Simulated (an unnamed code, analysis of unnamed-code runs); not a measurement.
# A hop of Cu in SrClF (P4/nmm), charge 0, part 2 of 3

Wanted: path and barrier of a jump of Cu in SrClF (P4/nmm) at charge 0. The case: Cu_i hop between interstitial places, in a cell of 48 host atoms with 1 Cu put in.

unnamed code; plane-wave PAW DFT, LDA; nudged elastic band between two relaxed defect structures.

So far: Set-up; Relaxation of the start point, charge 0.

**3. Relaxation of the end point, charge 0**

Level of this step: plane-wave PAW DFT, LDA; relaxation of all atoms of a defect supercell (unnamed code).

The end point is relaxed in the same cell and settings, so that the two energies compare. Atoms more than 3.2 Å from the middle of the hop start where the first relaxation left them, the nearer ones on or close to their ideal places, with small random displacements.

The input, q0_M1.end/input.yaml:

```yaml
crystal:
  lattice:
    - [8.03625778, 0.0, 0.0]
    - [0.0, 8.03625778, 0.0]
    - [0.0, 0.0, 13.59642757]
  atoms:
    - { symbol: Sr, position: [0.0, 0.25, 0.39902938] }
    - { symbol: Sr, position: [0.25, 0.0, 0.10097062] }
    - { symbol: Cl, position: [0.25, 0.0, 0.32194763] }
    - { symbol: Cl, position: [0.0, 0.25, 0.17805237] }
    - { symbol: F, position: [0.24983507, 0.24983113, -0.00025323] }
[... 5 atom lines left out ...]
    - { symbol: F, position: [0.24983207, 0.24984014, 0.50024937] }
    - { symbol: F, position: [-0.00068942, -0.00044244, 0.50216598] }
[... 2 atom lines left out ...]
    - { symbol: Cl, position: [0.24983076, 0.52055101, 0.32262829] }
    - { symbol: Cl, position: [-0.00194946, 0.74983179, 0.17577874] }
[... 10 atom lines left out ...]
    - { symbol: Cl, position: [0.74982868, -0.00194319, 0.32421973] }
    - { symbol: Cl, position: [0.5205454, 0.24984171, 0.1773555] }
[... 20 atom lines left out ...]
    - { symbol: Cu, position: [0.0, 0.0, 0.25] }
basis:
  ecutwfc: 420
  xc_grid: 2
hamiltonian:
  xc: lda
kpoints:
  mp_grid: { grid: [1, 1, 1] }
magnetization:
  spin_polarized: true
  initial_magnetization: 1
  spin_locking: { lock_magnetization: hard }
scf:
  occupations: { method: fixed }
  max_iter: 150
output:
  forces: true
relax:
  f_tol: 0.02
  max_steps: 70
  random_displacement: { amplitude: 0.01, seed: 1245 }
```

Started as:

```
dft run input.yaml --threads 4 --pin off --max-ram 7536MiB --backend cpu --events-out ev --progress --plain --runs-dir out
```

Numbers of over 12 decimals in the logs are rounded to 6 here.

The program printed:

```text
[...]
Crystal: 49 atoms, lattice volume = 878.077 Å³
Basis set: ecut = 420 eV, 17213 PW (Γ), exchange–correlation on 108×108×192 points (8 copies of the dense FFT grid, shifted against one another)
Bands: 251, of which v1, the nominal top of the filled ones, is band 202 counted from 1 (201 counted from 0)
Symmetry: 1 space group operations
k-points: 1
[...]
Starting moments: Σ|m| = 1 μB on 49 of 49 sites
[...]
SCF iter   1: F=—  HF=-91252.112225 eV  |F-HF|=—  |Δ(HF+E_count)|=         —  Δρ=9.41e-2 (↑8.99e-2 ↓9.41e-2)  dr2=3.45e2  dr2_m=2.37e-1  M=1.000 μB ∫|m|=1.073 μB  β_m=0.30  ethr=3.10e-3  ⟨swp⟩=6.0  Hψ=2542  notcnv=0  defer=92
[...]
atom  28  Cl    -0.00002296     0.00034982    -0.00046819
  [... 20 atoms left out ...]
  atom  49  Cu    -0.00007068    -0.00029717    -0.00004562
  max |Σ_I F_I| component: 3.04e-6 eV/Å
--- Relaxed structure (7 steps of the walk, 7 accepted, 0 SCFs on fresh bases) ---
  F+E_penalty+E_count = -91181.56679998 eV   max|allowed force component| = 8.512e-3 eV/Å
  atoms:
    - { symbol: Sr, position: [0.000346, 0.255739, 0.404566] }
    - { symbol: Sr, position: [0.255615, 0.000427, 0.095378] }
    - { symbol: Cl, position: [0.271153, 0.000456, 0.322628] }
    - { symbol: Cl, position: [0.000346, 0.271268, 0.177323] }
    [... 6 atoms left out ...]
    - { symbol: F, position: [0.250618, 0.251031, 0.502184] }
    [... 3 atoms left out ...]
    - { symbol: Cl, position: [0.252199, 0.500449, 0.324203] }
    - { symbol: Cl, position: [0.000347, 0.729655, 0.177304] }
    [... 10 atoms left out ...]
    - { symbol: Cl, position: [0.729545, 0.000458, 0.322625] }
    - { symbol: Cl, position: [0.500346, 0.252290, 0.175738] }
    [... 20 atoms left out ...]
    - { symbol: Cu, position: [0.000355, 0.000493, 0.249969] }
[key lines of the parts left out:]
SCF converged after 4 iterations
Magnetization: 1.0000 μB (202.0000 up, 201.0000 down)
Free energy (F): -91181.566800 eV
Fermi energy:    10.024761 (↑ 10.024761, ↓ 7.100477) eV
```

It took 32 s on 4 threads of Intel Xeon 6975P-C (Granite Rapids), shared host; peak memory 1.4 GiB; 2 min of CPU time.

Step by step:

```tsv
step	energy less that of the first step (eV)	largest force component (eV/Å)
1	0.0000	0.9667
2	-0.2495	0.5988
3	-0.5046	0.1303
4	-0.5146	0.1053
5	-0.5189	0.0744
6	-0.5220	0.0084
7	-0.5220	0.0085
```

The atoms that moved most (Å, from the sites as typed, ahead of the random displacement):

```tsv
atom	dx	dy	dz	length
Cl4	0.003	0.170	-0.010	0.171
Cl3	0.170	0.003	0.010	0.171
Cl27	-0.163	0.019	-0.021	0.165
Cl16	0.019	-0.163	0.021	0.165
Cl15	0.019	-0.162	0.022	0.165
Cl28	-0.162	0.019	-0.022	0.165
Sr1	0.003	0.046	0.076	0.088
Sr2	0.045	0.003	-0.076	0.088
```

Neighbours of Cu49 at the end:

```tsv
atom	distance (Å)
Cl4	2.390
Cl3	2.390
Cl27	2.390
Cl16	2.390
Sr1	2.937
Sr2	2.937
Sr13	2.937
Sr26	2.937
```

Read from the output:

```
free energy                                                                                       : -91181.5668 eV
total moment                                                                                      : 1 μB
integral of the absolute spin density                                                             : 1.052 μB
spin contamination                                                                                : 5.70e-4
r.m.s. move of the farther half of the atoms                                                      : 0.03216 Å
largest move from the ideal geometry of this structure, a common shift of the far atoms taken out : 0.1676 Å
```

The relaxation gained 0.522 eV and ended with a largest force component of 0.0085 eV/Å. The end lies within 1 meV of the start.

(Continued in part 3 of 3.)

[Logs are printed without paths, hosts, clocks, repeated set-up lines and the standing remarks that a program may print on its own settings, such as how far it seeks lower states.]

[Hosts, paths, dates, database ids (printed as entryN), source tags and the programs' standing remarks are cut or masked in the printed files.]
